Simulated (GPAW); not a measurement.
# Ca2Ge (Fm-3m): G0W0 with GPAW, start to end

Aim: the G0W0 gap of Ca2Ge (Fm-3m) on LDA, step by step.

Main program and level: GPAW 26.7.0; LDA and many-body steps on it, plane waves.

## (1) Set-up

Symmetry: Fm-3m, No. 225, cubic system. Conventional cell: a = 7.187 Å, b = 7.187 Å, c = 7.187 Å, α = 90.00°, β = 90.00°, γ = 90.00°. Ca has 4 Ge at 3.11 Å nearest. Ge has 8 Ca at 3.11 Å nearest. Farther neighbours are not listed.

The cell and positions are those that the Materials Project relaxed with its own functionals (PBE, PBE+U or r2SCAN), kept fixed.

## (2) Ground state

This step: GPAW 26.7.0; DFT, LDA, plane waves, PAW.

The ground-state density comes first.

Input file run.py:

```python
import json
import numpy as np
from gpaw.mpi import world
from ase import Atoms
from gpaw import GPAW, PW, FermiDirac

atoms = Atoms(['Ca', 'Ca', 'Ge'],
    cell=[[0.0000000000, 3.5937053300, 3.5937053300],
      [3.5937053300, 0.0000000000, 3.5937053300],
      [3.5937053300, 3.5937053300, 0.0000000000]],
    scaled_positions=[[0.7500000000, 0.7500000000, 0.7500000000],
      [0.2500000000, 0.2500000000, 0.2500000000],
      [0.0000000000, 0.0000000000, 0.0000000000]],
    pbc=(True, True, True))
calc = GPAW(mode=PW(450),
    xc='LDA',
    kpts={'size': (6, 6, 6), 'gamma': True},
    occupations=FermiDirac(0.001),
    nbands=-7,
    convergence={'density': 1e-6, 'bands': -3},
    maxiter=100,
    txt='gs.txt')
atoms.calc = calc
res = {'energy': atoms.get_potential_energy()}
kpts = calc.get_ibz_k_points()
res['kpts'] = kpts
res['eigenvalues'] = [calc.get_eigenvalues(kpt=k) for k in range(len(kpts))]
res['n_electrons'] = calc.get_number_of_electrons()
calc.write('gs.gpw')

if world.rank == 0:
    with open('result.json', 'w') as f:
        json.dump(res, f, default=lambda x: x.tolist())
```

Command:

```bash
$ mpirun -n 4 gpaw python run.py
```

Numbers of over 12 decimals in the logs are rounded to 6 here.

Log:

```text
__  _  _
 | _ |_)|_||  |
 |__||  | ||/\| - 26.7.0

Input parameters:
  mode=PW(ecut=450.000000),
  convergence={'density': 1e-06, 'bands': -3},
  kpts=MonkhorstPack(size=(6, 6, 6), gamma=True),
  maxiter=100,
  nbands=-7,
  occupations=Occupations(name='fermi-dirac', width=0.001, fixmagmom=False),
  xc=XC(name='LDA')
  [... matrices ...]
Diagonalizing LCAO Hamiltonian
Converting LCAO to pw mode

                        Ca

             Ca

       Ge

Atoms  # Å, Bohr magnetons
|   | symbol |        x |        y |        z |    initial magnetic moments |
| 0 |     Ca | 5.390558 | 5.390558 | 5.390558 | ( 0.0000,  0.0000,  0.0000) |
| 1 |     Ca | 1.796853 | 1.796853 | 1.796853 | ( 0.0000,  0.0000,  0.0000) |
| 2 |     Ge | 0.000000 | 0.000000 | 0.000000 | ( 0.0000,  0.0000,  0.0000) |

Unit cell  # Å
| periodic |        x |        y |        z |  lengths |    angles |
|      yes | 0.000000 | 3.593705 | 3.593705 | 5.082267 | 60.000000 |
|      yes | 3.593705 | 0.000000 | 3.593705 | 5.082267 | 60.000000 |
|      yes | 3.593705 | 3.593705 | 0.000000 | 5.082267 | 60.000000 |

Number of symmetries: 48
Symmetry operations  # r_c * U_cc + t_c -> r_c
|    | kind |            matrix            |
|  0 |  σ   |  1, 0, 0,  1, 0,-1,  1,-1, 0 |
|  1 |  C2  |  1, 0, 0,  1,-1, 0,  1, 0,-1 |
|  2 |  E   |  1, 0, 0,  0, 1, 0,  0, 0, 1 |
|  3 |  σ   |  1, 0, 0,  0, 0, 1,  0, 1, 0 |
|  4 |  C4  |  1, 0,-1,  1, 0, 0,  1,-1, 0 |
|  5 |  S6  |  1, 0,-1,  1,-1, 0,  1, 0, 0 |
|  6 |  σ   |  1, 0,-1,  0, 1,-1,  0, 0,-1 |
|  7 |  C3  |  1, 0,-1,  0, 0,-1,  0, 1,-1 |
|  8 |  S6  |  1,-1, 0,  1, 0, 0,  1, 0,-1 |
|  9 |  C4  |  1,-1, 0,  1, 0,-1,  1, 0, 0 |
| 10 |  C3  |  1,-1, 0,  0,-1, 1,  0,-1, 0 |
| 11 |  σ   |  1,-1, 0,  0,-1, 0,  0,-1, 1 |
| 12 |  σ   |  0, 1, 0,  1, 0, 0,  0, 0, 1 |
| 13 |  C4  |  0, 1, 0,  0, 1,-1, -1, 1, 0 |
| 14 |  C3  |  0, 1, 0,  0, 0, 1,  1, 0, 0 |
| 15 |  S6  |  0, 1, 0, -1, 1, 0,  0, 1,-1 |
| 16 |  C2  |  0, 1,-1,  1, 0,-1,  0, 0,-1 |
| 17 |  σ   |  0, 1,-1,  0, 1, 0, -1, 1, 0 |
| 18 |  S4  |  0, 1,-1,  0, 0,-1,  1, 0,-1 |
| 19 |  C4  |  0, 1,-1, -1, 1, 0,  0, 1, 0 |
| 20 |  C3  |  0, 0, 1,  1, 0, 0,  0, 1, 0 |
| 21 |  σ   |  0, 0, 1,  0, 1, 0,  1, 0, 0 |
| 22 |  S6  |  0, 0, 1,  0,-1, 1, -1, 0, 1 |
| 23 |  C4  |  0, 0, 1, -1, 0, 1,  0,-1, 1 |
| 24 |  S4  |  0, 0,-1,  1, 0,-1,  0, 1,-1 |
| 25 |  C3  |  0, 0,-1,  0, 1,-1,  1, 0,-1 |
| 26 |  C2  |  0, 0,-1,  0,-1, 0, -1, 0, 0 |
| 27 |  S6  |  0, 0,-1, -1, 0, 0,  0,-1, 0 |
| 28 |  S4  |  0,-1, 1,  1,-1, 0,  0,-1, 0 |
| 29 |  C4  |  0,-1, 1,  0, 0, 1, -1, 0, 1 |
| 30 |  C2  |  0,-1, 1,  0,-1, 0,  1,-1, 0 |
| 31 |  σ   |  0,-1, 1, -1, 0, 1,  0, 0, 1 |
| 32 |  C3  |  0,-1, 0,  1,-1, 0,  0,-1, 1 |
| 33 |  S6  |  0,-1, 0,  0, 0,-1, -1, 0, 0 |
| 34 |  S4  |  0,-1, 0,  0,-1, 1,  1,-1, 0 |
| 35 |  C2  |  0,-1, 0, -1, 0, 0,  0, 0,-1 |
| 36 |  C2  | -1, 1, 0,  0, 1, 0,  0, 1,-1 |
| 37 |  S6  | -1, 1, 0,  0, 1,-1,  0, 1, 0 |
| 38 |  S4  | -1, 1, 0, -1, 0, 1, -1, 0, 0 |
| 39 |  C3  | -1, 1, 0, -1, 0, 0, -1, 0, 1 |
| 40 |  S6  | -1, 0, 1,  0, 0, 1,  0,-1, 1 |
| 41 |  C2  | -1, 0, 1,  0,-1, 1,  0, 0, 1 |
| 42 |  C3  | -1, 0, 1, -1, 1, 0, -1, 0, 0 |
| 43 |  S4  | -1, 0, 1, -1, 0, 0, -1, 1, 0 |
| 44 |  C2  | -1, 0, 0,  0, 0,-1,  0,-1, 0 |
| 45 |  i   | -1, 0, 0,  0,-1, 0,  0, 0,-1 |
| 46 |  σ   | -1, 0, 0, -1, 1, 0, -1, 0, 1 |
| 47 |  C2  | -1, 0, 0, -1, 0, 1, -1, 1, 0 |

BZ-sampling:
  Number of BZ points: 216
  Number of IBZ points: 16

  Monkhorst-Pack size: [6, 6, 6]
  Monkhorst-Pack shift: [0.083333, 0.083333, 0.083333]

K-points  # in reciprocal-cell coordinates
|     |                                coordinates |     weight |
|   0 | (  0.00000000,   0.00000000,   0.00000000) | 0.00462963 |
|   1 | (  0.16666667,   0.16666667,   0.00000000) | 0.02777778 |
|   2 | (  0.16666667,   0.16666667,   0.16666667) | 0.03703704 |
|   3 | (  0.33333333,   0.16666667,   0.16666667) | 0.05555556 |
|   4 | (  0.33333333,   0.33333333,  -0.33333333) | 0.05555556 |
|   5 | (  0.33333333,   0.33333333,   0.00000000) | 0.02777778 |
|   6 | (  0.33333333,   0.33333333,   0.16666667) | 0.11111111 |
|   7 | (  0.33333333,   0.33333333,   0.33333333) | 0.03703704 |
|   8 | (  0.50000000,   0.33333333,  -0.33333333) | 0.11111111 |
|   9 | (  0.50000000,   0.33333333,  -0.16666667) | 0.05555556 |
| ... |                                            |            |
|  15 | (  0.50000000,   0.50000000,   0.50000000) | 0.01851852 |

Plane wave coefficients: 2044
Cutoff: 450.000000 eV

Spin-components: 1 (collinear spins)
Bands:           19
Projectors:      15
Spin-degeneracy: 2
Datatype:        complex128

  Storage: CPU
  Wave functions: 9_674_496 bytes (2_418_624 per core)
  Projectors: 11_202_048 bytes (2_800_512 per core)
  [... matrices ...]
Parallelization:
  kpt:    4
  domain: 1
  band:   1

Density:
  Valence electrons: 24.0
  Components: 1
  Grid points: [25 25 25]
  Charge: 0.0  # |e|

Potential:
  Grid points: [25 25 25]

species:
  Ca:
    name:    Calcium
    Z:       20.0
    valence: 10
    core:    10
    charge:  0.0  # [|e|]
    compensation charges:
      type: gauss
      rc: 0.37  # [Å]
      lmax: 2
    cutoffs:
      filter: 2.10  # [Å]
      core: 1.17  # [Å]
    projectors
    | kind |    occ | energy [eV] | rcut [Å] |
    |   3s |  2.000 |     -46.826 |    1.175 |
    |   4s |  2.000 |      -3.864 |    1.175 |
    |   3p |  6.000 |     -27.986 |    1.154 |
    |    p |        |      -0.774 |    1.154 |
    |    d |        |       0.000 |    0.937 |

    Using partial waves for Ca as LCAO basis

  Ge:
    name:    Germanium
    Z:       32.0
    valence: 4
    core:    28
    charge:  0.0  # [|e|]
    compensation charges:
      type: gauss
      rc: 0.32  # [Å]
      lmax: 2
    cutoffs:
      filter: 1.77  # [Å]
      core: 3.42  # [Å]
    projectors
    | kind |    occ | energy [eV] | rcut [Å] |
    |   4s |  2.000 |     -11.940 |    1.005 |
    |   4p |  2.000 |      -4.047 |    1.005 |
    |    s |        |      15.272 |    1.005 |
    |    p |        |      23.164 |    1.005 |
    |    d |        |       0.000 |    1.005 |

    Using partial waves for Ge as LCAO basis

Reference energy: -93950.643423  # eV

eigensolver:
  PPCG
  Converge bands: -3
  niter=2

density mixing:
  MSR1-Mixer
  Pratt-step length: 0.05
  Maximum mixing coefficient: 0.75
  Old densities: 10
  SVD Regularization: 0.005
  Good broyden scale: 1.0
  Trust region scale: 1.0
  Backstep threshold: 4.0
  History deletion threshold: 6.0
  Fourier metric: weight=20.0, sigma=0.015

occupation numbers:
  Fermi-Dirac:
    width: 0.0010  # eV

poisson solver:
  ecut: 3600.000000  # eV

xc functional:
  name: None

Initialization done in: 0.803 s

convergence criteria:
- Maximum integral of absolute [dens]ity change: 1e-06 electrons / valence electron
- Maximum [total energy] change in last 3 cyles: 0.0005 eV / valence electron
- Maximum integral of absolute [eigenst]ate change: 4e-08 eV^2 / valence electron
maximum number of iterations: 100

SCF iterations
|iter     |     time |      energy | eigst |  dens |
|iter:   1|  |  -12.013495 | +1.52 |       |
|iter:   2|  |  -12.081302 | +0.45 | -1.08 |
|iter:   3|  |  -11.762987 | -0.01 | -1.12 |
|iter:   4|  |  -11.735023 | -0.43 | -1.53 |
|iter:   5|  |  -11.719929 | -0.53 | -1.79 |
|iter:   6|  |  -11.719847 | -1.46 | -2.55 |
|iter:   7|  |  -11.719837c| -2.06 | -3.03 |
|iter:   8|  |  -11.719838c| -2.48 | -3.98 |
|iter:   9|  |  -11.719838c| -2.78 | -4.32 |
|iter:  10|  |  -11.719838c| -2.92 | -4.83 |
|iter:  11|  |  -11.719838c| -3.22 | -5.45 |
|iter:  12|  |  -11.719838c| -3.70 | -6.32c|
|iter:  13|  |  -11.719838c| -4.12 | -7.00c|
|iter:  14|  |  -11.719838c| -4.47 | -7.47c|
|iter:  15|  |  -11.719838c| -4.83 | -7.98c|
|iter:  16|  |  -11.719838c| -5.15 | -8.81c|
|iter:  17|  |  -11.719838c| -5.52 | -9.28c|
|iter:  18|  |  -11.719838c| -5.78 | -9.85c|
|iter:  19|  |  -11.719838c| -6.10 |-10.56c|
|iter:  20|  |  -11.719838c| -6.30 |-10.88c|
|iter:  21|  |  -11.719838c| -6.63 |-11.17c|
|iter:  22|  |  -11.719838c| -6.85 |-11.85c|
|iter:  23|  |  -11.719838c| -7.13 |-11.95c|
|iter:  24|  |  -11.719838c| -7.32 |-12.45c|
|iter:  25|  |  -11.719838c| -7.45c|-12.22c|

Converged in 25 steps
SCF loop duration: 5.190 s (0.208 s/step)
Energy contributions relative to reference atoms: (reference = -93950.643423)
  [... matrices ...]
Energy contributions:
  Kinetic:          10.038965
  Coulomb:          -3.865962
  Zero:             -1.136351
  External:          0.000000
  Xc:              -16.756490
  Entropy:          -0.000000
  Spinorbit:         0.000000
  ----------------------------
  Free energy:     -11.719838
  Extrapolated:    -11.719838

dipole moment: (-23.588818, -23.588818, -23.588818)  # |e|*Ang

Fermi level: 3.970
Eigenvalues  # (at kpt = [0.000, 0.000, 0.000])
| band index |      eig [eV] | occ [0-2] |
|          0 |       -36.860 |     2.000 |
|        ... |               |           |
|          4 |       -18.200 |     2.000 |
|          5 |       -18.063 |     2.000 |
|          6 |       -18.063 |     2.000 |
|          7 |       -18.063 |     2.000 |
|          8 |        -3.856 |     2.000 |
|          9 |         3.068 |     2.000 |
|         10 |         3.068 |     2.000 |
|         11 |         3.068 |     2.000 |
|         12 |         4.619 |     0.000 |
|         13 |         5.273 |     0.000 |
|         14 |         5.273 |     0.000 |
|         15 |         8.361 |     0.000 |
|         16 |         8.361 |     0.000 |
|         17 |         8.361 |     0.000 |
|         18 |         9.097 |     0.000 |

Gap: 0.548 eV
Transition (v -> c):
  (s=0, k=12, n=11, [0.50, 0.50, 0.00]) -> (s=0, k=12, n=12, [0.50, 0.50, 0.00])
No difference between direct/indirect transitions
# Writing to gs.gpw (mode='')
  [... matrices ...]
```

Wall time 7.5 s (4 MPI ranks of Arm Neoverse V2, shared host); peak memory 0.64 GiB; 29 s of CPU time.

Numbers from this step:

```yaml
total_energy: -11.72 eV
gap: 0.5484 eV
k_of_the_valence_top: 0.5, 0.5, 0
k_of_the_conduction_bottom: 0.5, 0.5, 0
least_direct_gap: 0.5484 eV
```

The gap is direct, at (0.500, 0.500, 0.000).

## (3) Empty states on the mesh, 4×4×4 mesh, 322 bands

The sums over transitions need many empty states on a uniform mesh; this step solves for them.

Input file run.py:

```python
import json
import numpy as np
from gpaw.mpi import world
from gpaw import GPAW

calc = GPAW('gs.gpw').fixed_density(kpts={'size': (4, 4, 4), 'gamma': True},
    parallel={'domain': 1, 'band': 1},
    txt='nscf.txt')
calc.diagonalize_full_hamiltonian(nbands=322)
calc.write('full.gpw', mode='all')
res = {}
kpts = calc.get_ibz_k_points()
res['kpts'] = kpts
res['eigenvalues'] = [calc.get_eigenvalues(kpt=k) for k in range(len(kpts))]
res['n_electrons'] = calc.get_number_of_electrons()

if world.rank == 0:
    with open('result.json', 'w') as f:
        json.dump(res, f, default=lambda x: x.tolist())
```

Command:

```bash
$ mpirun -n 4 gpaw python run.py
```

Log:

```text
Diagonalizing LCAO Hamiltonian
Converting LCAO to pw mode
convergence criteria:
- Maximum integral of absolute [eigenst]ate change: 4e-08 eV^2 / valence electron
maximum number of iterations: 100

SCF iterations
|iter     |     time |      energy | eigst |  dens |
|iter:   1|  |             | +1.44 |       |
|iter:   2|  |             | +0.63 |       |
|iter:   3|  |             | +0.07 |       |
[...]
|iter:  43|  |             | -7.35 |       |
|iter:  44|  |             | -7.30 |       |
|iter:  45|  |             | -7.51c|       |
SCF steps: 45
  __  _  _
 | _ |_)|_||  |
 |__||  | ||/\| - 26.7.0

Input parameters:
  mode=PW(ecut=450.000000),
  convergence={'density': 1e-06, 'bands': -3},
  gpts=array([25, 25, 25]),
  kpts=MonkhorstPack(size=(4, 4, 4), gamma=True),
  maxiter=100,
  nbands=19,
  occupations=Occupations(name='fermi-dirac', width=0.001, fixmagmom=False),
  parallel={'domain': 1, 'band': 1},
  xc=XC(name='LDA')
Matrix size: 2020x2020
# Writing to full.gpw (mode='all')
  [... matrices ...]

timing:  # [seconds]
  Total: 14.153  # ━━━━━━━━━━━━━━━━━━━━━━━━━━━━━━━━━━━━━━━━━━━━━━━━━━━━━━━━━━
```

Wall time 20 s (4 MPI ranks); peak memory 1.9 GiB; 80 s of CPU time.

Numbers from this step:

* gap: 0.5484 eV
* k of the valence top: 0.5, 0.5, 0
* k of the conduction bottom: 0.5, 0.5, 0
* least direct gap: 0.5484 eV
* k points computed: 8
* lowest point of the top converged band, above the valence top: 118.9296 eV

On this mesh the gap is 0.548 eV.

## (4) Screening and self-energy, 4×4×4 mesh, 145 bands, screening to 78 eV

G0W0 replaces the xc potential by the self-energy, built once from these orbitals. Only a window of levels is corrected, while the sums run over the empty bands that the input names.

This step: G0W0 on LDA, plane waves, PAW.

Input file run.py:

```python
import json
import numpy as np
from gpaw.mpi import world
from gpaw.response.g0w0 import G0W0

gw = G0W0('full.gpw',
    filename='gw',
    kpts=[0, 5],
    bands=(10, 14),
    ecut=78,
    nbands=145,
    integrate_gamma='WS',
    ppa=True)
gw.calculate()
res = {mode: {k: v for k, v in r.items() if k != 'sigma_eskwn'}
       for mode, r in gw.all_results.items()}

if world.rank == 0:
    with open('result.json', 'w') as f:
        json.dump(res, f, default=lambda x: x.tolist())
```

Command:

```bash
$ mpirun -n 4 gpaw python run.py
```

Log:

```text
Using integrator: PointIntegrator
FrequencyGridDescriptor(from 0.000+0.000j to 0.000+27.211j eV, 2 points)
Nonperiodic BCs:  [False False False]
Using integrator: PointIntegrator
FrequencyGridDescriptor(from 0.000+0.000j to 0.000+27.211j eV, 2 points)
Nonperiodic BCs:  [False False False]
  ___  _ _ _
 |   || | | |
 | | || | | |
 |__ ||_____|
 |___|

BZ k-points: Symmetries present (total): 48

  [... matrices ...]
64 k-points: 4 x 4 x 4 Monkhorst-Pack grid + [1/8,1/8,1/8]
8 k-points in the irreducible part of the Brillouin zone
       k-points in crystal coordinates                weights
   0:     0.00000000    0.00000000    0.00000000          1/64
   1:     0.25000000    0.25000000    0.00000000          6/64
   2:     0.25000000    0.25000000    0.25000000          8/64
   3:     0.50000000    0.25000000   -0.25000000          6/64
   4:     0.50000000    0.25000000    0.25000000         12/64
   5:     0.50000000    0.50000000    0.00000000          3/64
   6:     0.50000000    0.50000000    0.25000000         24/64
   7:     0.50000000    0.50000000    0.50000000          4/64

Distributing spins, k-points and bands (1 x 2 x 4) over 4 processes
Number of blocks: 1

Quasi particle states:
k-points (IBZ indices): [0, 5]
Band range: (10, 14)
  [... matrices ...]
Computational parameters:
Plane wave cut-off: 78 eV
Number of bands: 145
Coulomb cutoff: None
Broadening: 0.1 eV

fxc modes: GW
Kernel: RPA
Using Godby-Needs plasmon-pole approximation:
  Fitting energy: i*E0, E0 = 1.000 Hartree
Summing all q:

Calculating screened Coulomb potential
No Coulomb truncation
FrequencyGridDescriptor(from 0.000+0.000j to 0.000+27.211j eV, 2 points)
Removing empty qpoint cache files...

Calculating chi0 body with:
    Ground state adapter containing:
    Number of spins: 1
    Number of kpoints: 64
    Number of irreducible kpoints: 8
    Number of completely occupied states: 12
    Number of partially occupied states: 12
    Occupied states memory: 2.861023 M / cpu

    Linear response parametrization:
    q_c: [0.0, 0.0, 0.0]
    Number of frequency points: 2
    Planewave cutoff: 78.0
    Number of bands: 145
    Number of planewaves: 137
    Broadening (eta): 1e-06
    comm.size: 4
    kncomm.size: 4
    blockcomm.size: 1

    Memory estimate of potentially large arrays:
        chi0_wGG: 0.572784 M / cpu
Integrating chi0 body.

Symmetries of q_c:
    Direct symmetries (Uq -> q): 48
    Indirect symmetries (TUq -> q): 0
In total 48 allowed symmetries.

  [... matrices ...]
8 groups of equivalent kpoints. 87.5% reduction.

Integral kind: response function
Integrating chi0 head and wings.

Symmetries of q_c:
    Direct symmetries (Uq -> q): 48
    Indirect symmetries (TUq -> q): 0
In total 48 allowed symmetries.

  [... matrices ...]
8 groups of equivalent kpoints. 87.5% reduction.

Integral kind: response function wings

Calculating chi0 body with:
    Ground state adapter containing:
    Number of spins: 1
    Number of kpoints: 64
    Number of irreducible kpoints: 8
    Number of completely occupied states: 12
    Number of partially occupied states: 12
    Occupied states memory: 2.861023 M / cpu

[... the further q-points ...]

Results:
f:      Occupation numbers
eps:     KS-eigenvalues [eV]
vxc:     KS vxc [eV]
exx:     Exact exchange [eV]
sigma:   Self-energies [eV]
dsigma:  Self-energy derivatives
Z:       Renormalization factors
qp:      QP-energies [eV]

k-point 0 (0): (0.000, 0.000, 0.000)                GW
band       f     eps     vxc     exx   sigma  dsigma       Z      qp
                                                                   GW
  10   1.000   3.068 -11.731 -12.432   0.750  -0.325   0.755   3.105
  11   1.000   3.068 -11.731 -12.432   0.750  -0.325   0.755   3.105
  12   0.000   4.619 -10.181  -6.623  -3.213  -0.284   0.779   4.888
  13   0.000   5.273 -12.805  -6.468  -4.796  -0.325   0.755   6.436

k-point 1 (5): (0.500, 0.500, 0.000)                GW
band       f     eps     vxc     exx   sigma  dsigma       Z      qp
                                                                   GW
  10   1.000   3.441 -11.608 -12.846   0.941  -0.319   0.758   3.216
  11   1.000   3.441 -11.608 -12.846   0.941  -0.319   0.758   3.216
  12   0.000   3.990  -8.840  -5.064  -3.425  -0.294   0.773   4.261
  13   0.000   5.095 -11.639  -6.363  -4.284  -0.311   0.763   5.852
```

Wall time 33 s (4 MPI ranks); peak memory 1.2 GiB; 2.2 min of CPU time.

This step gave:

| Quantity | Value |
| --- | --- |
| G0W0 gap on the points computed | 1.045 eV |
| least direct G0W0 gap on the computed points | 1.045 eV |
| Z at the valence top | 0.7581 |
| Z at the conduction bottom | 0.7727 |
| starting gap on the mesh | 0.5484 eV |
| k of the valence top | 0.5, 0.5, 0 |
| k of the conduction bottom | 0.5, 0.5, 0 |

The gap on the mesh goes from 0.55 eV to 1.04 eV, a correction of +0.50 eV.

Limits: finite bands, cutoff and mesh; no spin-orbit coupling; coarse k mesh. v1 is the top filled band, c1 the lowest empty one. The levels before and after the correction (eV, zero at the valence-band top of each column):

|  | conduction bottom | valence top |
| --- | --- | --- |
| Kohn-Sham | 0.55 | 0.00 |
| G0W0 | 1.04 | 0.00 |

|  | level | energy (eV) |
| --- | --- | --- |
| Kohn-Sham | (0.5 0.5 0) v2-v1 | 0.000 |
| Kohn-Sham | (0.5 0.5 0) c1 | 0.548 |
| Kohn-Sham | (0.5 0.5 0) c2 | 1.654 |
| G0W0 | (0.5 0.5 0) v2-v1 | 0.000 |
| G0W0 | (0.5 0.5 0) c1 | 1.045 |
| G0W0 | (0.5 0.5 0) c2 | 2.636 |

## (5) Where the time went

Times are wall times on 4 MPI ranks of Arm Neoverse V2, shared host, good to a factor of about two.

| step | time | share | memory (GiB) |
| --- | --- | --- | --- |
| ground state | 7.5 s | 12 % | 0.64 |
| empty states on the mesh | 20 s | 33 % | 1.9 |
| screening and self-energy | 33 s | 55 % | 1.2 |

## (6) Outcome

```yaml
lda_gap: 0.55 eV, direct
g0w0_gap_on_the_mesh: 1.04 eV
gw_settings: 4×4×4 mesh, 145 bands, screening to 78 eV, Godby-Needs plasmon pole
known_limits: not at the basis limit; no spin-orbit coupling; coarse k mesh
```

G0W0 moves the gap on the mesh from 0.55 eV to 1.04 eV (+0.50 eV), with Z of 0.76 and 0.77 at the edges. Only 2 of the mesh's irreducible points were corrected, so a valley elsewhere could overtake. The dearest step here is «screening and self-energy». Bands and cutoff are finite, so the gap is not at the basis limit. The miss can reach some tenths of an eV and take either sign; the mesh is an error of its own. These stock PAW sets were not made for GW; the filled d or f shell of Ge lies in the frozen core, which bears on start and correction. In the G0W0 run levels were corrected at 2 k points alone, so a gap called «on the mesh» is the least over those, and an edge elsewhere would be missed. The 4×4×4 mesh is coarse for this cell, which bears on the long-range parts of exchange and screening. The many-body steps are scalar-relativistic: spin-orbit coupling is not in them.

[Paths, hosts, dates, memory and timing lines, banners, echoed tables and standing remarks are left out of the program output.]

[Logs are printed without paths, hosts, clocks, repeated set-up lines and the standing remarks that a program may print on its own settings, such as how far it seeks lower states.]

[Runs of the session that timed out or met a known fault of the program may be left out.]

[Hosts, paths, dates, database ids (printed as entryN), source tags and the programs' standing remarks are cut or masked in the printed files.]
